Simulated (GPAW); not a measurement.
# Collinear magnetic orders of CrNiAs with GPAW

Wanted: the moments of CrNiAs and the energy of each order that was tried.

Method: PBE; plane waves with GPAW's PAW setups, scalar-relativistic, in GPAW 26.7.0.

This is a report of a sequence of runs, with most program output left out.

## Step 1: The starting structure

The structure is hexagonal, space group P-62m (No. 189). Conventional cell: a = 6.102 Å, b = 6.102 Å, c = 3.654 Å, α = 90.00°, β = 90.00°, γ = 120.00°. Cr has 5 As at 2.58 to 2.61 Å and 2 Ni at 2.68 Å nearest. Nearest to Ni lie 4 As at 2.32 to 2.39 Å and 2 Ni at 2.66 Å and 2 Cr at 2.68 Å. Nearest to As lie 6 Ni at 2.39 Å and 3 Cr at 2.61 Å. As has 3 Ni at 2.32 Å and 6 Cr at 2.58 Å nearest. Farther neighbours are not listed.

## Step 2: Order 1, typed as ferro ++++++

The parallel start comes first: it fits the smallest cell, keeps the most symmetry and shows whether parallel moments form.

The input, order1.py:

```python
import json
import numpy as np
from ase import Atoms
from ase.parallel import paropen, parprint
from gpaw import GPAW

atoms = Atoms(['Cr', 'Cr', 'Cr', 'Ni', 'Ni', 'Ni', 'As', 'As', 'As'],
    cell=[[6.102, 0.0, 0.0],
         [-3.051, 5.28448701, 0.0],
         [0.0, 0.0, 3.654]],
    scaled_positions=[[0.5729, 0.0, 0.5],
         [0.4271, 0.4271, 0.5],
         [0.0, 0.5729, 0.5],
         [0.2515, 0.0, 0.0],
         [0.7485, 0.7485, 0.0],
         [0.0, 0.2515, 0.0],
         [0.0, 0.0, 0.5],
         [0.33333333, 0.66666667, 0.0],
         [0.66666667, 0.33333333, 0.0]],
    pbc=True,
    magmoms=[2.5, 2.5, 2.5, 1.0, 1.0, 1.0, 0.0, 0.0, 0.0])
atoms.calc = GPAW(mode={'name': 'pw', 'ecut': 550},
    xc='PBE',
    kpts={'size': (8, 8, 8), 'gamma': True},
    occupations={'name': 'fermi-dirac', 'width': 0.05},
    convergence={'density': 1e-05, 'energy': 1e-05},
    maxiter=200,
    symmetry={'tolerance': 1e-4},
    txt='order1.txt')
e = atoms.get_potential_energy(force_consistent=True)
res = {'free_energy': e, 'energy_sigma0': atoms.get_potential_energy(), 'fermi_energy': atoms.calc.get_fermi_level()}
res['moments'] = atoms.get_magnetic_moments().tolist()
res['total'] = atoms.get_magnetic_moment()
parprint('site moments (muB):', np.round(res['moments'], 3))
parprint(f"total moment: {res['total']:.3f} muB")
parprint(f'free energy: {e:.6f} eV')
atoms.calc.write('order1.gpw')
with paropen('results.json', 'w') as f:
    json.dump(res, f)
```

The run is started by

```console
$ OMP_NUM_THREADS=1 mpirun -n 8 gpaw python order1.py > order1.log
```

Run time: 2.2 min. Hardware: 8 MPI ranks of Arm Neoverse V1, shared host; peak memory 2.2 GiB.

Spin moment in the augmentation sphere by atom:

```tsv
atom	spin moment in the augmentation sphere (μB)
Cr1	2.73
Cr2	2.73
Cr3	2.73
Ni4	0.01
Ni5	0.01
Ni6	0.01
As7	-0.07
As8	-0.09
As9	-0.09
```

Numbers from this step:

```
magnetization : 8.765 μB
final state   : ferromagnetic
```

The moments seeded on 3 Ni atoms fell under 0.15 μB.

After 22 cycles the largest moment stands at 2.73 μB.

## Step 3: Order 2, typed as ferri ++++--

Reversing part of the moments tests the sign of the couplings between them.

order2.py is the script of step 2 with these lines changed:

```diff
@@ -20,3 +20,3 @@
     pbc=True,
-    magmoms=[2.5, 2.5, 2.5, 1.0, 1.0, 1.0, 0.0, 0.0, 0.0])
+    magmoms=[2.5, 2.5, 2.5, 1.0, -1.0, -1.0, 0.0, 0.0, 0.0])
 atoms.calc = GPAW(mode={'name': 'pw', 'ecut': 550},
@@ -28,3 +28,3 @@
     symmetry={'tolerance': 1e-4},
-    txt='order1.txt')
+    txt='order2.txt')
 e = atoms.get_potential_energy(force_consistent=True)
@@ -36,3 +36,3 @@
 parprint(f'free energy: {e:.6f} eV')
-atoms.calc.write('order1.gpw')
+atoms.calc.write('order2.gpw')
 with paropen('results.json', 'w') as f:
```

The run is started by

```console
$ OMP_NUM_THREADS=1 mpirun -n 8 gpaw python order2.py > order2.log
```

Wall time 4.4 min (8 MPI ranks); peak memory 2.6 GiB; 35 min of CPU time.

Spin moment in the augmentation sphere by atom:

```tsv
atom	spin moment in the augmentation sphere (μB)
Cr1	2.73
Cr2	2.73
Cr3	2.73
Ni4	0.01
Ni5	0.01
Ni6	0.01
As7	-0.07
As8	-0.09
As9	-0.09
```

Numbers from this step:

```
magnetization : 8.764 μB
final state   : ferromagnetic
```

The moments seeded on 3 Ni atoms fell under 0.15 μB.

It lies level with the first start, and its largest moment is 2.73 μB against 2.73 μB.

## Step 4: Run 3 (ferri ++-+--)

order3.py is the script of step 3 with these lines changed:

```diff
@@ -20,3 +20,3 @@
     pbc=True,
-    magmoms=[2.5, 2.5, 2.5, 1.0, -1.0, -1.0, 0.0, 0.0, 0.0])
+    magmoms=[2.5, 2.5, -2.5, 1.0, -1.0, -1.0, 0.0, 0.0, 0.0])
 atoms.calc = GPAW(mode={'name': 'pw', 'ecut': 550},
@@ -28,3 +28,3 @@
     symmetry={'tolerance': 1e-4},
-    txt='order2.txt')
+    txt='order3.txt')
 e = atoms.get_potential_energy(force_consistent=True)
@@ -36,3 +36,3 @@
 parprint(f'free energy: {e:.6f} eV')
-atoms.calc.write('order2.gpw')
+atoms.calc.write('order3.gpw')
 with paropen('results.json', 'w') as f:
```

The run is started by

```console
$ OMP_NUM_THREADS=1 mpirun -n 8 gpaw python order3.py > order3.log
```

Run time: 8.8 min. Hardware: 8 MPI ranks; peak memory 3 GiB; 70 min of CPU time.

Spin moment in the augmentation sphere by atom:

```tsv
atom	spin moment in the augmentation sphere (μB)
Cr1	2.55
Cr2	2.55
Cr3	-2.58
Ni4	0.02
Ni5	0.02
Ni6	0.02
As7	-0.03
As8	-0.03
As9	-0.03
```

Numbers from this step:

- magnetization: 2.701 μB
- final state: ferrimagnetic

The moments seeded on 3 Ni atoms fell under 0.15 μB.

It lies 19.3 meV a seeded atom over the first start, and its largest moment is 2.58 μB against 2.73 μB.

## Step 5: Order 4, typed as no spin polarisation

This run holds no moments, which gives a state to set the others against.

nospin.py is the script of step 4 with these lines changed:

```diff
@@ -19,4 +19,3 @@
          [0.66666667, 0.33333333, 0.0]],
-    pbc=True,
-    magmoms=[2.5, 2.5, -2.5, 1.0, -1.0, -1.0, 0.0, 0.0, 0.0])
+    pbc=True)
 atoms.calc = GPAW(mode={'name': 'pw', 'ecut': 550},
@@ -28,11 +27,7 @@
     symmetry={'tolerance': 1e-4},
-    txt='order3.txt')
+    txt='nospin.txt')
 e = atoms.get_potential_energy(force_consistent=True)
 res = {'free_energy': e, 'energy_sigma0': atoms.get_potential_energy(), 'fermi_energy': atoms.calc.get_fermi_level()}
-res['moments'] = atoms.get_magnetic_moments().tolist()
-res['total'] = atoms.get_magnetic_moment()
-parprint('site moments (muB):', np.round(res['moments'], 3))
-parprint(f"total moment: {res['total']:.3f} muB")
 parprint(f'free energy: {e:.6f} eV')
-atoms.calc.write('order3.gpw')
+atoms.calc.write('nospin.gpw')
 with paropen('results.json', 'w') as f:
```

The run is started by

```console
$ OMP_NUM_THREADS=1 mpirun -n 8 gpaw python nospin.py > nospin.log
```

Wall time 90 s (8 MPI ranks); peak memory 1.9 GiB.

This step gave:

| Property | Result |
| --- | --- |
| final state | non-magnetic (no spin polarisation) |

It lies 193 meV a seeded atom over the first start.

## Step 6: Energies of the orders

These are free energies at a smearing of 0.05 eV, so its entropy term is in the differences. They are divided by the number of seeded atoms, so that cells of unlike size compare.

Orders:

```tsv
start	final state	typed order kept	energy over the lowest (meV a seeded atom)	largest site moment (μB)	net moment (μB a primitive cell)	mesh matched	CPU time (s)
ferro ++++++	ferromagnetic	no	2.34e-4	2.732	8.765	yes	1058
ferri ++++--	ferromagnetic	no	0	2.732	8.764	yes	2090
ferri ++-+--	ferrimagnetic	no	19.28	2.577	2.701	yes	4210
no spin polarisation	non-magnetic	-	193.4	0	0	yes	718.3
```

## Step 7: What came out

```yaml
lowest_state_found: ferromagnetic (typed ferro ++++++)
largest_site_moment: 2.73 μB
next_state: ferrimagnetic, 19.3 meV a seeded atom higher
energy_gained_by_spin_polarisation: 193 meV a seeded atom
```

What this shows: The lowest state found is ferromagnetic, reached from the start ferro ++++++, with moments up to 2.73 μB. The next state costs 19 meV a seeded atom. The divisor counts seeded atoms that end without a moment (3 of 6 in the lowest run); counted by the atoms that keep one, the energies are 2 times larger. Forming the largest moments gains far more than ordering them, so they should outlast the ordering temperature. Only 4 starts are shown; other collinear patterns, canted and longer-period orders are not.

[Logs and program files are shortened in this print: banners, set-up blocks, solver, clock and traceback lines can be left out without a mark of their own.]

[Logs are printed without paths, hosts, clocks, repeated set-up lines and the standing remarks that a program may print on its own settings, such as how far it seeks lower states.]

[Hosts, paths, dates, database ids (printed as entryN), source tags and the programs' standing remarks are cut or masked in the printed files.]

[Where a cell is said to come from a database of computed structures, the database is the Materials Project.]
